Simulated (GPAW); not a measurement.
**CaO (Lime): plasmons and their dispersion**

Wanted: the plasmon energy of CaO (Lime) and how it moves with q.

Program: GPAW 26.7.0. Level of theory: DFT, LDA, plane-wave PAW (GPAW data sets), scalar-relativistic, RPA, finite momentum transfer. Results are calculated unless marked as measured.

### Step 1. Starting point

Symmetry: Fm-3m, No. 225, cubic system. Conventional cell: a = 4.813 Å, b = 4.813 Å, c = 4.813 Å, α = 90.00°, β = 90.00°, γ = 90.00°. Ca has 6 O at 2.41 Å nearest. Nearest to O lie 6 Ca at 2.41 Å. Farther neighbours and most contacts between anions are not listed.

Coordinates:

```cif
data_structure
_symmetry_space_group_name_H-M 'Fm-3m'
_symmetry_Int_Tables_number 225
_cell_length_a 4.8130
_cell_length_b 4.8130
_cell_length_c 4.8130
_cell_angle_alpha 90.000
_cell_angle_beta 90.000
_cell_angle_gamma 90.000
_cell_volume 111.49
loop_
_atom_site_label
_atom_site_type_symbol
_atom_site_symmetry_multiplicity
_atom_site_Wyckoff_symbol
_atom_site_fract_x
_atom_site_fract_y
_atom_site_fract_z
_atom_site_occupancy
Ca1 Ca 4 a 0.00000 0.00000 0.00000 1
O1 O 4 b 0.50000 0.00000 0.00000 1
```

### Step 2. Ground state

First the ground state: is it a metal or has it a gap?

This step: DFT, LDA, plane-wave PAW (GPAW data sets), scalar-relativistic, ground state (GPAW 26.7.0).

gs.py reads:

```python
from ase import Atoms
from ase.dft.bandgap import bandgap
from gpaw import GPAW, PW, FermiDirac

atoms = Atoms(['Ca', 'O'],
              cell=[[0.000000000000, 2.406500000000, 2.406500000000],
                    [2.406500000000, 0.000000000000, 2.406500000000],
                    [2.406500000000, 2.406500000000, 0.000000000000]],
              scaled_positions=[[0.000000000000, 0.000000000000, 0.000000000000],
                                [0.500000000000, 0.500000000000, 0.500000000000]],
              pbc=[True, True, True])
atoms.calc = GPAW(mode=PW(400), xc='LDA', kpts={'size': (8, 8, 8), 'gamma': True},
                  occupations=FermiDirac(0.05), maxiter=150, txt='gs.txt')
print('energy (eV)', atoms.get_potential_energy())
print('Fermi level (eV)', atoms.calc.get_fermi_level())
print('valence electrons', atoms.calc.get_number_of_electrons())
print('gap (eV)', bandgap(atoms.calc, output=None)[0])
print('direct gap (eV)', bandgap(atoms.calc, direct=True, output=None)[0])
atoms.calc.write('gs.gpw')
```

Run with:

```
$ OMP_NUM_THREADS=1 python gs.py
```

Numbers of over 12 decimals in the logs are rounded to 6 here.

Output:

```text
__  _  _
 | _ |_)|_||  |
 |__||  | ||/\| - 26.7.0

Versions:
  Python: 3.12.14
  ASE:    3.29.0
  Numpy:  2.5.5
  Scipy:  1.18.1
  Libxc:  7.0.0

Input parameters:
  mode=PW(ecut=400.0),
  kpts=MonkhorstPack(size=(8, 8, 8), gamma=True),
  maxiter=150,
  occupations=Occupations(name='fermi-dirac', width=0.05, fixmagmom=False),
  xc=XC(name='LDA')

Diagonalizing LCAO Hamiltonian
Converting LCAO to pw mode

[...]
|          7 |         4.310 |     2.000 |
|          8 |         8.813 |     0.000 |

Gap: 3.596 eV
Transition (v -> c):
  (s=0, k=0, n=7, [0.00, 0.00, 0.00]) -> (s=0, k=24, n=8, [0.50, 0.50, 0.00])
Direct/indirect transitions are different
Direct gap: 3.864 eV
Transition at: (s=0, k=24, n=7, [0.50, 0.50, 0.00])

--- standard output ---
energy (eV) -12.609156
Fermi level (eV) 5.486908
valence electrons 16.0
gap (eV) 3.596401
direct gap (eV) 3.864103
[key lines of the parts left out:]
Converged in 9 steps
Free energy:     -12.609156
dipole moment: (-15.912894, -15.912894, -15.912894)  # |e|*Ang
```

Wall time 3.3 s (1 thread of Arm Neoverse V2, shared host); peak memory 0.12 GiB.

Numbers from this step:

```
energy                 : -12.61 eV
Fermi energy           : 5.487 eV
gap on the k-mesh      : 3.596 eV
direct gap on the mesh : 3.864 eV
electrons              : 16
```

There is a gap, 3.60 eV on this mesh (points off the mesh can give less).

### Step 3. Bands for the response

The response needs many more empty bands than the density does.

This step: DFT, LDA, plane-wave PAW (GPAW data sets), scalar-relativistic, bands at fixed density (GPAW 26.7.0).

nscf.py reads:

```python
from ase.dft.bandgap import bandgap
from gpaw import GPAW, FermiDirac

calc = GPAW('gs.gpw').fixed_density(kpts={'size': (16, 16, 16), 'gamma': True}, nbands=30, convergence={'bands': 24},
                                    occupations=FermiDirac(0.001), txt='nscf.txt')
print('gap (eV)', bandgap(calc, output=None)[0])
print('direct gap (eV)', bandgap(calc, direct=True, output=None)[0])
print('top band over the Fermi level (eV)', min(calc.get_eigenvalues(kpt=k)[23] for k in range(len(calc.get_ibz_k_points()))) - calc.get_fermi_level())
calc.write('full.gpw', mode='all')
```

Run with:

```
$ OMP_NUM_THREADS=1 python nscf.py
```

Output:

```text
Diagonalizing LCAO Hamiltonian
Converting LCAO to pw mode
convergence criteria:
- Maximum integral of absolute [eigenst]ate change: 4e-08 eV^2 / valence electron
maximum number of iterations: 150

SCF iterations
|iter     |      energy | eigst |  dens |
|iter:   1||             | +3.21 |       |
|iter:   2||             | +1.19 |       |
|iter:   3||             | -1.43 |       |
|iter:   4||             | -3.12 |       |
|iter:   5||             | -5.19 |       |
|iter:   6||             | -6.69 |       |
|iter:   7||             | -7.86c|       |
SCF steps: 7
  __  _  _
 | _ |_)|_||  |
 |__||  | ||/\| - 26.7.0

Versions:
  Python: 3.12.14
  ASE:    3.29.0
  Numpy:  2.5.5
  Scipy:  1.18.1
  Libxc:  7.0.0

Input parameters:
  mode=PW(ecut=400.0),
  convergence={'bands': 24},
  gpts=array([16, 16, 16]),
  kpts=MonkhorstPack(size=(16, 16, 16), gamma=True),
  maxiter=150,
  nbands=30,
  occupations=Occupations(name='fermi-dirac', width=0.001, fixmagmom=False),
  parallel={},
  xc=XC(name='LDA')

--- standard output ---
gap (eV) 3.581675
direct gap (eV) 3.849377
top band over the Fermi level (eV) 26.615824
```

It took 24 s on 1 thread; peak memory 0.18 GiB.

Numbers from this step:

- gap on the k-mesh: 3.582 eV
- direct gap on the mesh: 3.849 eV

### Step 4. Loss at finite momentum

At finite momentum transfer the loss function −Im 1/ε shows plasmons and single-particle transitions.

This step: DFT, LDA, plane-wave PAW (GPAW data sets), scalar-relativistic, RPA, finite momentum transfer (GPAW 26.7.0).

eels.py reads:

```python
import numpy as np
from gpaw.response.df import DielectricFunction

df = DielectricFunction('full.gpw', frequencies={'type': 'nonlinear', 'domega0': 0.03, 'omega2': 8},
                        ecut=30,
                        eta=0.1,
                        nbands=24,
                        txt='df.txt')
for i, q_c in enumerate([[0.0625000000, 0.0000000000, 0.0000000000], [0.1875000000, 0.0000000000, 0.0000000000], [0.3125000000, 0.0000000000, 0.0000000000], [0.5000000000, 0.0000000000, 0.0000000000], [0.7500000000, 0.0000000000, 0.0000000000], [1.0000000000, 0.0000000000, 0.0000000000]]):
    df.get_eels_spectrum(xc='RPA', q_c=np.array(q_c), filename=f'eels_{i}.csv')
```

Run with:

```
$ OMP_NUM_THREADS=1 python eels.py
```

Output:

```text
Using integrator: PointIntegrator
NonLinearFrequencyDescriptor(from 0.000 to 70.925 eV, 507 points)
Nonperiodic BCs:  [False False False]
Using integrator: PointIntegrator
NonLinearFrequencyDescriptor(from 0.000 to 70.925 eV, 507 points)
Nonperiodic BCs:  [False False False]

Calculating chi0 body with:
    Ground state adapter containing:
    Number of spins: 1
    Number of kpoints: 4096
    Number of irreducible kpoints: 145
    Number of completely occupied states: 8
    Number of partially occupied states: 8

    Linear response parametrization:
    q_c: [0.0625, 0.0, 0.0]
    Number of frequency points: 507
    Planewave cutoff: 30.0
    Number of bands: 24
    Number of planewaves: 15
    Broadening (eta): 0.1

Integrating chi0 body.

Symmetries of q_c:
    Direct symmetries (Uq -> q): 6
    Indirect symmetries (TUq -> q): 0
In total 6 allowed symmetries.

816 groups of equivalent kpoints. 80.078125% reduction.

Integral kind: spectral function
```

It took 38 s on 1 thread; peak memory 0.2 GiB.

Numbers from this step:

| Item | Value |
| --- | --- |
| centre of weight of the strongest loss peak in the window | 12.16 eV |

The loss function −Im 1/ε(q,E) has structure finer than the step of the table below, so its rows give means over 2 eV, whole bins alone (the curve runs from 0 to 26.6 eV). Peaks (eV: height): q = 0.14 Å⁻¹ 12.2: 2.10, 19.8: 0.825; q = 0.42 Å⁻¹ 12.1: 1.80, 17.0: 0.650, 19.2: 0.864, 24.5: 0.567; q = 0.71 Å⁻¹ 12.2: 1.53, 16.3: 0.593, 19.2: 0.815, 24.2: 0.603; q = 1.13 Å⁻¹ 12.3: 1.38, 16.2: 0.464, 19.4: 0.634, 24.0: 0.477; q = 1.70 Å⁻¹ 12.3: 0.523, 18.9: 0.418, 24.0: 0.524, 26.1: 0.383.

The momentum lies along (-0.58, 0.58, 0.58); shown as far as the bands summed reach, 27 eV. Table of loss function −Im 1/ε(q,E) by energy loss; means over each step:

| energy loss (eV) | q = 0.14 Å⁻¹ | q = 0.42 Å⁻¹ | q = 0.71 Å⁻¹ | q = 1.13 Å⁻¹ | q = 1.70 Å⁻¹ |
| --- | --- | --- | --- | --- | --- |
| 2 | 0.00161 | 0.00137 | 0.00115 | 8.9e-4 | 6.4e-4 |
| 4 | 0.0263 | 0.0161 | 0.00633 | 0.00322 | 0.00304 |
| 6 | 0.101 | 0.0843 | 0.0625 | 0.0352 | 0.0363 |
| 8 | 0.142 | 0.134 | 0.132 | 0.132 | 0.0972 |
| 10 | 0.222 | 0.224 | 0.225 | 0.205 | 0.149 |
| 12 | 1.15 | 1.03 | 0.930 | 0.709 | 0.310 |
| 14 | 0.358 | 0.322 | 0.304 | 0.260 | 0.213 |
| 16 | 0.630 | 0.571 | 0.512 | 0.369 | 0.217 |
| 18 | 0.586 | 0.531 | 0.472 | 0.358 | 0.273 |
| 20 | 0.714 | 0.672 | 0.607 | 0.467 | 0.291 |
| 22 | 0.348 | 0.371 | 0.334 | 0.248 | 0.221 |
| 24 | 0.350 | 0.465 | 0.476 | 0.424 | 0.381 |

### Step 5. Loss with ALDA

The adiabatic LDA kernel adds short-range exchange and correlation to the response; in crystals it binds no excitons.

This step: DFT, LDA, plane-wave PAW (GPAW data sets), scalar-relativistic, linear-response TDDFT with the ALDA kernel, finite momentum transfer (GPAW 26.7.0).

eels.py reads:

```python
import numpy as np
from gpaw.response.df import DielectricFunction

df = DielectricFunction('full.gpw', frequencies={'type': 'nonlinear', 'domega0': 0.03, 'omega2': 8},
                        ecut=30,
                        eta=0.1,
                        nbands=24,
                        txt='df.txt')
for i, q_c in enumerate([[0.2500000000, 0.0000000000, 0.0000000000], [0.5000000000, 0.0000000000, 0.0000000000]]):
    df.get_eels_spectrum(xc='ALDA', q_c=np.array(q_c), filename=f'eels_{i}.csv')
```

Run with:

```
$ OMP_NUM_THREADS=1 python eels.py
```

Output:

```text
Using integrator: PointIntegrator
NonLinearFrequencyDescriptor(from 0.000 to 70.925 eV, 507 points)
Nonperiodic BCs:  [False False False]
Using integrator: PointIntegrator
NonLinearFrequencyDescriptor(from 0.000 to 70.925 eV, 507 points)
Nonperiodic BCs:  [False False False]

Calculating chi0 body with:
    Ground state adapter containing:
    Number of spins: 1
    Number of kpoints: 4096
    Number of irreducible kpoints: 145
    Number of completely occupied states: 8
    Number of partially occupied states: 8

    Linear response parametrization:
    q_c: [0.25, 0.0, 0.0]
    Number of frequency points: 507
    Planewave cutoff: 30.0
    Number of bands: 24
    Number of planewaves: 11
    Broadening (eta): 0.1

Integrating chi0 body.

Symmetries of q_c:
    Direct symmetries (Uq -> q): 6
    Indirect symmetries (TUq -> q): 0
In total 6 allowed symmetries.

816 groups of equivalent kpoints. 80.078125% reduction.

Integral kind: spectral function
```

The job ended after 14 s (1 thread; peak memory 0.24 GiB).

Read-outs, printed or worked out from the files:

- centre of weight of the strongest loss peak in the window: 12.09 eV

The loss function −Im 1/ε(q,E) has structure finer than the step of the table below, so its rows give means over 1 eV, whole bins alone (the curve runs from 0 to 26.6 eV). Peaks (eV: height): q = 0.57 Å⁻¹ 12.1: 1.71, 19.1: 0.826; q = 1.13 Å⁻¹ 12.2: 1.56, 19.3: 0.694, 25.1: 0.475.

The momentum lies along (-0.58, 0.58, 0.58); shown as far as the bands summed reach, 27 eV. Table of loss function −Im 1/ε(q,E) by energy loss; means over each step:

| energy loss (eV) | q = 0.57 Å⁻¹ | q = 1.13 Å⁻¹ |
| --- | --- | --- |
| 1 | 5.9e-4 | 4.8e-4 |
| 2 | 0.00128 | 0.00103 |
| 3 | 0.00228 | 0.00173 |
| 4 | 0.00547 | 0.00296 |
| 5 | 0.0420 | 0.0112 |
| 6 | 0.0793 | 0.0378 |
| 7 | 0.117 | 0.113 |
| 8 | 0.143 | 0.171 |
| 9 | 0.165 | 0.199 |
| 10 | 0.220 | 0.236 |
| 11 | 0.470 | 0.490 |
| 12 | 1.32 | 0.990 |
| 13 | 0.669 | 0.533 |
| 14 | 0.253 | 0.197 |
| 15 | 0.374 | 0.285 |
| 16 | 0.575 | 0.398 |
| 17 | 0.541 | 0.352 |
| 18 | 0.415 | 0.343 |
| 19 | 0.683 | 0.580 |
| 20 | 0.568 | 0.497 |
| 21 | 0.364 | 0.246 |
| 22 | 0.316 | 0.268 |
| 23 | 0.326 | 0.409 |
| 24 | 0.424 | 0.436 |
| 25 | 0.397 | 0.446 |
| 26 | 0.359 | 0.449 |

### Step 6. Outcome

- centre of weight of the strongest loss peak in the window (loss at finite momentum, q = 0.14 per Å): 12.2 eV
- centre of weight of the strongest loss peak in the window (loss with ALDA, q = 0.56 per Å): 12.1 eV

In words: At q = 0.14 Å⁻¹ the loss function has distinct maxima near 12.2 eV, 16.9 eV, 19.8 eV and 24.8 eV. Loss at finite momentum: the centre of weight of the main loss peak, taken over the points above half height, moves from 12.2 eV at q = 0.14 Å⁻¹ to 12.3 eV at 1.13 Å⁻¹. Heights and fine structure depend on the k-mesh and the broadening typed. The window ends at 27 eV, and stronger loss can lie above it. Excitons are missing, and the LDA gap shifts the onset of loss.

[Machine, clock and banner lines and Python warnings are left out of the logs.]

[Logs are printed without paths, hosts, clocks, repeated set-up lines and the standing remarks that a program may print on its own settings, such as how far it seeks lower states.]

[Hosts, paths, dates, database ids (printed as entryN), source tags and the programs' standing remarks are cut or masked in the printed files.]
